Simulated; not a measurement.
# H_i (bond centre, by O) in Li3VO4 (Pmn2_1), charge +1

One charge state (+1) of a hydrogen interstitial in Li3VO4 (Pmn2_1), run in a cell of 128 host atoms with 1 H put in.

Main program and level: unnamed code; plane-wave PAW DFT, PBEsol; relaxation and single points of a defect supercell at fixed charge in a uniform background.

### Step 1. The structure

The cell holds 129 atoms: 48 Li, 16 V, 64 O and 1 H. Its edges and angles: a = 12.572 Å, b = 10.836 Å, c = 9.843 Å, α = 90.0°, β = 90.0°, γ = 90.0°. It derives from Li3VO4 (space group Pmn2_1). Nearest the centre at fractional (0.307, 0.378, 0.278): H129 at 0.00 Å, O13 at 0.85 Å, V8 at 0.86 Å, O16 at 2.14 Å, O46 at 2.17 Å, O12 at 2.18 Å, Li20 at 2.45 Å, Li3 at 2.45 Å. The cell carries charge +1.

The host's dielectric constants go in as inputs: (3.25, 3.13, 3.33) for the electrons alone, (6.65, 6.29, 7.70) with the ions, from a response run on this crystal (DFPT, PBEsol) at that run's own cell.

The cell's shortest repeat is 9.8 Å.

### Step 2. Relaxing the atoms, PBEsol

Each atom starts 0.03 Å or so off its site in a random direction. Forces are taken at the zone centre alone. The cell holds 1 electron fewer than the neutral one, with a uniform background that keeps it neutral on the whole.

Input file qp1.relax_smeared/input.yaml:

```yaml
crystal:
  lattice:
    - [6.28601216, 0.0, 0.0]
    - [0.0, 5.41796067, 0.0]
    - [0.0, 0.0, 4.92165736]
  atoms:
    - { symbol: Li, position: [0.24748817, 0.66811013, 0.01017889] }
    - { symbol: Li, position: [0.25251183, 0.33188987, 0.51017889] }
    - { symbol: Li, position: [0.74748817, 0.33188987, 0.51017889] }
    - { symbol: Li, position: [0.75251183, 0.66811013, 0.01017889] }
    - { symbol: Li, position: [0.5, 0.16656139, 0.01067531] }
    - { symbol: Li, position: [0.0, 0.83343861, 0.51067531] }
    - { symbol: V, position: [0.0, 0.16988392, 0.00105316] }
    - { symbol: V, position: [0.5, 0.83011608, 0.50105316] }
    - { symbol: O, position: [0.22481326, 0.31987999, 0.11050514] }
    - { symbol: O, position: [0.0, 0.17264123, 0.65365622] }
    - { symbol: O, position: [0.77518674, 0.31987999, 0.11050514] }
    - { symbol: O, position: [0.27518674, 0.68012001, 0.61050514] }
    - { symbol: O, position: [0.72481326, 0.68012001, 0.61050514] }
    - { symbol: O, position: [0.5, 0.13100799, 0.60904324] }
    - { symbol: O, position: [0.0, 0.86899201, 0.10904324] }
    - { symbol: O, position: [0.5, 0.82735877, 0.15365622] }
  supercell: [2, 2, 2]
  defects:
    - { interstitial: { symbol: H, position: [0.306529, 0.377604, 0.278028] } }
total_charge: 1
basis:
  ecutwfc: 420
  xc_grid: 2
hamiltonian:
  xc: pbesol
kpoints:
  mp_grid: { grid: [1, 1, 1] }
scf:
  occupations: { method: fermi_dirac, width: 0.01 }
  max_iter: 100
output:
  forces: true
  charged_corrections: { epsilon: [3.25, 3.13, 3.33], static_epsilon: [6.65, 6.29, 7.7] }
relax:
  f_tol: 0.01
  max_steps: 80
  random_displacement: { amplitude: 0.03, seed: 7 }
checkpoint:
  write: "../qp1.relax_smeared.run"
  compress: false
  write_wavefunctions: true
  write_every: 100000
```

Run with:

```console
$ dft run input.yaml --threads 4 --pin off --max-ram 7536MiB --backend cpu --events-out ev --progress --plain --runs-dir out
```

Numbers of over 12 decimals in the logs are rounded to 6 here.

The log of the run:

```text
[... repeated set-up lines and file paths are left out, and long positions are rounded to six places ...]
Engine: dft, x86_64-unknown-linux-gnu
Pseudopotentials: kind: paw
Pseudopotential: Li, paw, valence charge 3, recommended cutoff 420 eV (normal), Li.paw
Pseudopotential: V, paw, valence charge 13, recommended cutoff 420 eV (normal), V.paw
Pseudopotential: O, paw, valence charge 6, recommended cutoff 420 eV (normal), O.paw
Pseudopotential: H, paw, valence charge 1, recommended cutoff 420 eV (normal), H.paw
Functional definition: PBEsol
  exchange = pbesol_x
  correlation = pbesol_c
Crystal: 129 atoms, lattice volume = 1340.950 Å³
Basis set: ecut = 420 eV, 26219 PW (Γ), exchange–correlation on 180×150×144 points (8 copies of the dense FFT grid, shifted against one another)
Bands: 497, of which v1, the nominal top of the filled ones, is band 368 counted from 1 (367 counted from 0)
Symmetry: 1 space group operations
k-points: 1
Non-local potential: Li, projectors of the file, l = 0: 3, l = 1: 2, l = 2: 1
Non-local potential: V, projectors of the file, l = 0: 3, l = 1: 2, l = 2: 3, l = 3: 1
Non-local potential: O, projectors of the file, l = 0: 2, l = 1: 2, l = 2: 1
Non-local potential: H, projectors of the file, l = 0: 2, l = 1: 1
PAW form: soft (Blöchl's): semilocal exchange-correlation on the pseudo side does not see the compensation charge
PAW frozen core: V, regenerated for the run's functional, and the local potential with it (the file was generated under x = pbe(κ = 0.804, μ = 0.219515), c = pbe(β = 0.066725))
PAW frozen core: O, regenerated for the run's functional, and the local potential with it (the file was generated under x = pbe(κ = 0.804, μ = 0.219515), c = pbe(β = 0.066725))
PAW one-centre angular grid: Li, 110 points (default); XC on 64 Gauss nodes
PAW one-centre angular grid: V, 590 points (default); XC on 64 Gauss nodes
PAW one-centre angular grid: O, 110 points (default); XC on 64 Gauss nodes
PAW one-centre angular grid: H, 110 points (default); XC on 64 Gauss nodes
Initial density: superposition of atomic densities (neutral atoms scaled as one to the charged cell's electrons: chi_scale 0, normalization atom), corrected by the library's trained network
Initial wavefunctions: pseudopotential atomic-orbital guess
Functional: x = pbesol(κ = 0.804, μ = 0.123457), c = pbesol(β = 0.046)
SCF iter   1: F=—  HF=-91949.900058 eV  |F-HF|=—  |Δ(HF+E_count)|=         —  Δρ=2.05e-2  dr2=6.53e0  ethr=1.77e-3  ⟨swp⟩=6.0  Hψ=1984  notcnv=0
preconditioner: auto → Resta (q_TF=auto, 2.469 Å⁻¹)  ε∞=4.8  [insulator: Δε(μ)=3.031 eV  Ē_g=11.740 eV  σ=0.010 eV  W_gap=1.00  n_scr=350 (ndim 8)  ℏωp=22.9 eV  f_vac=0.044  D(μ)=0.00/eV (n_scr^D=0)  ε∞_Penn≈4.8]
SCF iter   2: F=—  HF=-91949.207513 eV  |F-HF|=—  |Δ(HF+E_count)|=   6.93e-1  Δρ=1.85e-2  dr2=5.64e0  ethr=8.87e-4  ⟨swp⟩=3.0  Hψ=949  notcnv=0  defer=123
SCF iter   3: F=—  HF=-91948.525539 eV  |F-HF|=—  |Δ(HF+E_count)|=   6.82e-1  Δρ=5.19e-3  dr2=6.94e-1  ethr=7.67e-4  ⟨swp⟩=3.0  Hψ=933  notcnv=0  defer=123
SCF iter   4: F=—  HF=-91948.343759 eV  |F-HF|=—  |Δ(HF+E_count)|=   1.82e-1  Δρ=3.06e-3  dr2=2.78e-1  ethr=9.43e-5  ⟨swp⟩=5.0  Hψ=757  notcnv=0  defer=123
SCF iter   5: F=—  HF=-91948.289817 eV  |F-HF|=—  |Δ(HF+E_count)|=   5.39e-2  Δρ=2.82e-3  dr2=1.55e-1  ethr=3.78e-5  ⟨swp⟩=3.0  Hψ=934  notcnv=0  defer=124
SCF iter   6: F=—  HF=-91948.262474 eV  |F-HF|=—  |Δ(HF+E_count)|=   2.73e-2  Δρ=1.01e-3  dr2=1.76e-2  ethr=2.10e-5  ⟨swp⟩=3.0  Hψ=751  notcnv=0  defer=124
SCF iter   7: F=—  HF=-91948.259192 eV  |F-HF|=—  |Δ(HF+E_count)|=   3.28e-3  Δρ=4.97e-4  dr2=2.88e-3  ethr=2.40e-6  ⟨swp⟩=2.0  Hψ=833  notcnv=0  defer=124
SCF iter   8: F=—  HF=-91948.259575 eV  |F-HF|=—  |Δ(HF+E_count)|=   3.83e-4  Δρ=4.45e-4  dr2=3.02e-3  ethr=3.92e-7  ⟨swp⟩=2.0  Hψ=746  notcnv=0  defer=124
SCF iter   9: F=—  HF=-91948.259300 eV  |F-HF|=—  |Δ(HF+E_count)|=   2.75e-4  Δρ=1.02e-4  dr2=1.42e-4  ethr=3.92e-7  ⟨swp⟩=2.0  Hψ=610  notcnv=0  defer=124
SCF iter  10: F=—  HF=-91948.258253 eV  |F-HF|=—  |Δ(HF+E_count)|=   1.05e-3  Δρ=5.81e-5  dr2=4.84e-5  ethr=1.93e-8  ⟨swp⟩=2.0  Hψ=741  notcnv=0  defer=124
SCF iter  11: F=—  HF=-91948.258266 eV  |F-HF|=—  |Δ(HF+E_count)|=   1.30e-5  Δρ=4.08e-5  dr2=2.49e-5  ethr=6.58e-9  ⟨swp⟩=2.0  Hψ=725  notcnv=0  defer=124
SCF iter  12: F=—  HF=-91948.258267 eV  |F-HF|=—  |Δ(HF+E_count)|=   1.93e-6  Δρ=2.22e-5  dr2=7.77e-6  ethr=3.39e-9  ⟨swp⟩=2.0  Hψ=717  notcnv=0  defer=124
SCF iter  13: F=-91948.258267 eV  HF=-91948.258267 eV  |F-HF|=5.69e-7  |Δ(HF+E_count)|=   2.71e-7  Δρ=9.33e-6  dr2=1.49e-6  ethr=3.40e-10  ⟨swp⟩=3.0  Hψ=1220  notcnv=0
SCF 1 converged in 13 iterations: F = -91948.258267 eV  dr2 = 1.49e-6
  greatest PAW one-centre occupation: 1.009 electrons in one spin orbital (limit 2), on the V atom at site 7 (counted from 0), in its partial waves of l = 1
relax step   1: F+E_penalty+E_count = -91948.25826662 eV  Δ(F+E_penalty+E_count) = +0.000e0 eV  max|allowed force component| = 5.782e1 eV/Å  Δτ_max = 0.0000 Å  (13 SCF iters, dr2 threshold 2.50e-6 eV, accepted)
[... the SCF cycles and remarks between the steps are left out from here to the last step ...]
relax step   2: F+E_penalty+E_count = -91958.93400069 eV  Δ(F+E_penalty+E_count) = -1.068e1 eV  max|allowed force component| = 1.833e1 eV/Å  Δτ_max = 0.1560 Å  (8 SCF iters, dr2 threshold 1.00e-4 eV, accepted)
relax step   3: F+E_penalty+E_count = -91962.22808718 eV  Δ(F+E_penalty+E_count) = -3.294e0 eV  max|allowed force component| = 8.340e0 eV/Å  Δτ_max = 0.1780 Å  (8 SCF iters, dr2 threshold 1.00e-4 eV, accepted)
relax step   4: F+E_penalty+E_count = -91963.58472590 eV  Δ(F+E_penalty+E_count) = -1.357e0 eV  max|allowed force component| = 4.169e0 eV/Å  Δτ_max = 0.2000 Å  (8 SCF iters, dr2 threshold 1.00e-4 eV, accepted)
relax step   5: F+E_penalty+E_count = -91964.49920607 eV  Δ(F+E_penalty+E_count) = -9.145e-1 eV  max|allowed force component| = 2.534e0 eV/Å  Δτ_max = 0.1953 Å  (7 SCF iters, dr2 threshold 1.00e-4 eV, accepted)
relax step   6: F+E_penalty+E_count = -91965.03809362 eV  Δ(F+E_penalty+E_count) = -5.389e-1 eV  max|allowed force component| = 2.737e0 eV/Å  Δτ_max = 0.2000 Å  (7 SCF iters, dr2 threshold 1.00e-4 eV, accepted)
relax step   7: F+E_penalty+E_count = -91965.71792368 eV  Δ(F+E_penalty+E_count) = -6.798e-1 eV  max|allowed force component| = 3.029e0 eV/Å  Δτ_max = 0.1952 Å  (7 SCF iters, dr2 threshold 1.00e-4 eV, accepted)
relax step   8: F+E_penalty+E_count = -91966.49899980 eV  Δ(F+E_penalty+E_count) = -7.811e-1 eV  max|allowed force component| = 3.301e0 eV/Å  Δτ_max = 0.1952 Å  (8 SCF iters, dr2 threshold 1.00e-4 eV, accepted)
relax step   9: F+E_penalty+E_count = -91967.09566354 eV  Δ(F+E_penalty+E_count) = -5.967e-1 eV  max|allowed force component| = 7.005e-1 eV/Å  Δτ_max = 0.2000 Å  (8 SCF iters, dr2 threshold 1.00e-4 eV, accepted)
relax step  10: F+E_penalty+E_count = -91967.19596191 eV  Δ(F+E_penalty+E_count) = -1.003e-1 eV  max|allowed force component| = 6.147e-1 eV/Å  Δτ_max = 0.2000 Å  (8 SCF iters, dr2 threshold 3.07e-5 eV, accepted)
relax step  11: F+E_penalty+E_count = -91967.28592782 eV  Δ(F+E_penalty+E_count) = -8.997e-2 eV  max|allowed force component| = 7.968e-1 eV/Å  Δτ_max = 0.1989 Å  (7 SCF iters, dr2 threshold 2.36e-5 eV, accepted)
relax step  12: F+E_penalty+E_count = -91967.32310465 eV  Δ(F+E_penalty+E_count) = -3.718e-2 eV  max|allowed force component| = 3.524e-1 eV/Å  Δτ_max = 0.1416 Å  (7 SCF iters, dr2 threshold 1.00e-4 eV, accepted)
relax step  13: F+E_penalty+E_count = -91967.37309647 eV  Δ(F+E_penalty+E_count) = -4.999e-2 eV  max|allowed force component| = 2.835e-1 eV/Å  Δτ_max = 0.2000 Å  (8 SCF iters, dr2 threshold 2.43e-5 eV, accepted)
relax step  14: F+E_penalty+E_count = -91967.41156657 eV  Δ(F+E_penalty+E_count) = -3.847e-2 eV  max|allowed force component| = 6.133e-1 eV/Å  Δτ_max = 0.1914 Å  (8 SCF iters, dr2 threshold 1.57e-5 eV, accepted)
relax step  15: F+E_penalty+E_count = -91967.42834945 eV  Δ(F+E_penalty+E_count) = -1.678e-2 eV  max|allowed force component| = 2.204e-1 eV/Å  Δτ_max = 0.0364 Å  (6 SCF iters, dr2 threshold 1.00e-4 eV, accepted)
relax step  16: F+E_penalty+E_count = -91967.42535110 eV  Δ(F+E_penalty+E_count) = +2.998e-3 eV  max|allowed force component| = 1.545e-1 eV/Å  Δτ_max = 0.0696 Å  (8 SCF iters, dr2 threshold 6.28e-6 eV, rejected (line search))
relax step  17: F+E_penalty+E_count = -91967.43212691 eV  Δ(F+E_penalty+E_count) = -3.777e-3 eV  max|allowed force component| = 1.075e-1 eV/Å  Δτ_max = 0.0312 Å  (10 SCF iters, accepted)
relax step  18: F+E_penalty+E_count = -91967.43321909 eV  Δ(F+E_penalty+E_count) = -1.092e-3 eV  max|allowed force component| = 2.971e-2 eV/Å  Δτ_max = 0.0110 Å  (7 SCF iters, dr2 threshold 1.49e-6 eV, accepted)
relax step  19: F+E_penalty+E_count = -91967.43334343 eV  Δ(F+E_penalty+E_count) = -1.243e-4 eV  max|allowed force component| = 1.181e-2 eV/Å  Δτ_max = 0.0030 Å  (7 SCF iters, accepted)
SCF iter   1: F=—  HF=-91967.435135 eV  |F-HF|=—  |Δ(HF+E_count)|=         —  Δρ=5.90e-5  dr2=2.29e-5  ethr=4.25e-8  ⟨swp⟩=5.0  Hψ=1136  notcnv=0  defer=115
SCF iter   2: F=—  HF=-91967.433367 eV  |F-HF|=—  |Δ(HF+E_count)|=   1.77e-3  Δρ=3.17e-5  dr2=6.53e-6  ethr=3.12e-9  ⟨swp⟩=2.0  Hψ=924  notcnv=0  defer=115
SCF iter   3: F=—  HF=-91967.433367 eV  |F-HF|=—  |Δ(HF+E_count)|=   8.70e-8  Δρ=1.79e-5  dr2=3.35e-6  ethr=8.88e-10  ⟨swp⟩=2.0  Hψ=666  notcnv=0  defer=115
SCF iter   4: F=—  HF=-91967.433367 eV  |F-HF|=—  |Δ(HF+E_count)|=   6.95e-8  Δρ=1.08e-5  dr2=1.82e-6  ethr=4.55e-10  ⟨swp⟩=2.0  Hψ=717  notcnv=0  defer=115
SCF iter   5: F=-91967.433367 eV  HF=-91967.433367 eV  |F-HF|=2.54e-8  |Δ(HF+E_count)|=   2.28e-7  Δρ=2.67e-6  dr2=9.63e-8  ethr=1.36e-11  ⟨swp⟩=2.0  Hψ=1488  notcnv=0
SCF 20 converged in 5 iterations: F = -91967.433367 eV  dr2 = 9.63e-8
relax step  20: F+E_penalty+E_count = -91967.43336699 eV  Δ(F+E_penalty+E_count) = -2.356e-5 eV  max|allowed force component| = 2.314e-3 eV/Å  Δτ_max = 0.0019 Å  (5 SCF iters, accepted)
NSCF: frozen V_eff on 1 k-points
the band table was solved once a step of the walk had ended and its energy, with any forces and stress, was formed, with the checks that follow a solve (1657 applications of the Hamiltonian). They found nothing against the state; [...]
SCF converged after 5 iterations
Free energy (F): -91967.433367 eV
Harris-Foulkes:  -91967.433367 eV  (|F-HF|=2.54e-8)
Internal energy: -91967.433367 eV  (E = F + TS)
E sigma→0 (E₀):  -91967.433367 eV
Fermi energy:    4.796917 eV
--- Per-component energies (eV) ---
  E_band       = -9862.262194
  E_kinetic    = 17672.029894
  E_local      = -58261.045804  (includes V_loc(G=0)·N_el)
  E_nonlocal   = 719.608523
  E_hartree    = 22625.559835
  E_xc         = -7267.330392
  E_vxc        = -9310.880868  (∫ρ·V_xc dr)
  E_paw        = -28029.907950  (= ΣΔE_a)
  E_vpaw       = -5933.252250  (= ΣTr[D̂ρ^β])
  E_aug_tail   = 0.161773  (compensation charges beyond the density's cutoff)
  E_ewald      = -39431.162538
  E_core_change = 4.653292  (= ΣΔE_core)
  E_smearing   = -0.000000  (= −TS)
  E_closure    = 0.000000  (closes the sum)
  E_deformation_potential = 15.041840  (in the stress; not in F)
  Σ components = -91967.433367   (vs F -91967.433367, Δ=0.00e0)
--- Forces (eV/Å), atoms counted from 1 ---
  atom   1  Li    -0.00015070    -0.00015950    -0.00014476
  atom   2  Li    -0.00021373    -0.00011551     0.00002230
  atom   3  Li     0.00032200    -0.00032467    -0.00013474
  atom   4  Li     0.00031985    -0.00016443    -0.00003142
  [... 3 atoms left out ...]
  atom   8  V     -0.00183209     0.00007906    -0.00080099
  [... 3 atoms left out ...]
  atom  12  O      0.00015203     0.00038282     0.00027682
  atom  13  O      0.00154266     0.00104181     0.00033004
  [... 2 atoms left out ...]
  atom  16  O      0.00028994    -0.00015403     0.00008564
  [... 3 atoms left out ...]
  atom  20  Li    -0.00032838     0.00052386     0.00066773
  [... 25 atoms left out ...]
  atom  46  O     -0.00004580     0.00042199     0.00034459
  [... 23 atoms left out ...]
  atom  70  Li     0.00082785     0.00075527    -0.00006330
  [... 58 atoms left out ...]
  atom 129  H     -0.00091498    -0.00211660    -0.00149335
  max |Σ_I F_I| component: 2.32e-4 eV/Å
--- Charged-cell corrections in eV (Makov–Payne, q = +1.000 e, ε = [6.650, 6.290, 7.700]) ---
  F (periodic)     = -91967.433367  (uncorrected; the corrections below are reported, never added to it)
  E_corr1          = +0.263047  (monopole, q²α_M/2ε̄L, of the cell on which ε is isotropic)
  F Makov-Payne    = -91967.170320  (F + E_corr1; no measured alignment; for a localised charge, not one spread in a band: unchecked)
  no potential alignment in this run, which stands beside a crystal: run the host's input off dft write-host-input, and read the two finished runs by dft place-levels (neither reads a slab, a wire or a sheet, whose cell leaves a vacuum)
--- Band table (eV) ---
  k-point 0: bands = ["-60.4587", "-59.9452", "-59.9194", "-59.8017", [... 489 left out ...] "13.8678", "13.9234", "13.9657", "14.1058"]
--- Relaxed structure (20 steps of the walk, 19 accepted, 0 SCFs on fresh bases) ---
  F+E_penalty+E_count = -91967.43336699 eV   max|allowed force component| = 2.314e-3 eV/Å
  atoms:
    - { symbol: Li, position: [0.121141, 0.332952, 0.005593] }
    - { symbol: Li, position: [0.125119, 0.163683, 0.253587] }
    - { symbol: Li, position: [0.376154, 0.162693, 0.254894] }
    - { symbol: Li, position: [0.378555, 0.332236, -0.006264] }
    [... 3 atoms left out ...]
    - { symbol: V, position: [0.250913, 0.418981, 0.249826] }
    [... 3 atoms left out ...]
    - { symbol: O, position: [0.142071, 0.342310, 0.304283] }
    - { symbol: O, position: [0.375331, 0.345283, 0.307379] }
    [... 2 atoms left out ...]
    - { symbol: O, position: [0.252720, 0.413889, 0.078989] }
    [... 3 atoms left out ...]
    - { symbol: Li, position: [0.375640, 0.321860, 0.583930] }
    [... 25 atoms left out ...]
    - { symbol: O, position: [0.248299, 0.566472, 0.302091] }
    [... 23 atoms left out ...]
    - { symbol: Li, position: [0.513021, 0.422589, 0.235206] }
    [... 58 atoms left out ...]
    - { symbol: H, position: [0.408394, 0.377948, 0.392679] }
```

The job ended after 4.2 min (4 threads of Intel Xeon Platinum 8375C at 2.90GHz (Ice Lake), shared host; peak memory 2.4 GiB; 16 min of CPU time).

Relaxation path:

```
step  energy less that of the first step (eV)  largest force component (eV/Å)
   1                                   0.0000                         57.8247
   2                                 -10.6757                         18.3302
   3                                 -13.9698                          8.3398
   4                                 -15.3265                          4.1693
   5                                 -16.2409                          2.5344
   6                                 -16.7798                          2.7372
   7                                 -17.4597                          3.0286
   8                                 -18.2407                          3.3010
   9                                 -18.8374                          0.7005
  10                                 -18.9377                          0.6147
  11                                 -19.0277                          0.7968
  12                                 -19.0648                          0.3524
  13                                 -19.1148                          0.2835
  14                                 -19.1533                          0.6133
  15                                 -19.1701                          0.2204
  16                                 -19.1671                          0.1545
  17                                 -19.1739                          0.1075
  18                                 -19.1750                          0.0297
  19                                 -19.1751                          0.0118
  20                                 -19.1751                          0.0023
```

Relaxation step 16 was tried and not accepted.

The atoms that moved most (Å, from the sites as typed, ahead of the random displacement):

```
atom      dx      dy      dz  length
H129   1.280   0.004   1.128   1.706
Li20  -0.009  -0.132   0.776   0.787
Li70   0.163   0.063  -0.199   0.265
 O95  -0.126  -0.067  -0.140   0.200
 O13   0.162   0.056   0.020   0.173
 O29  -0.014  -0.009  -0.144   0.145
Li19  -0.023  -0.109   0.069   0.131
 Li4   0.028  -0.020  -0.112   0.117
```

The largest force component ends at 0.0023 eV/Å, within the tolerance of 0.01 eV/Å. The energy fell by 19.18 eV, counted from the randomly displaced start.

Neighbours of H129 at the end:

```
atom  distance (Å)
 O13         1.002
 O95         1.862
Li20         2.021
Li70         2.090
  V8         2.469
O106         2.623
V119         2.677
 Li3         2.728
 O32         2.765
```

(Part 1 of 2 ends here.)

[Logs are printed without paths, hosts, clocks, repeated set-up lines and the standing remarks that a program may print on its own settings, such as how far it seeks lower states.]

[Hosts, paths, dates, database ids (printed as entryN), source tags and the programs' standing remarks are cut or masked in the printed files.]

[A defect's name tells the site on which it was built; relaxed atoms can leave that site.]

[For some hosts the program warned that the k-mesh of the response run may be too coarse for force constants and the static dielectric constant; such warnings are not shown here.]
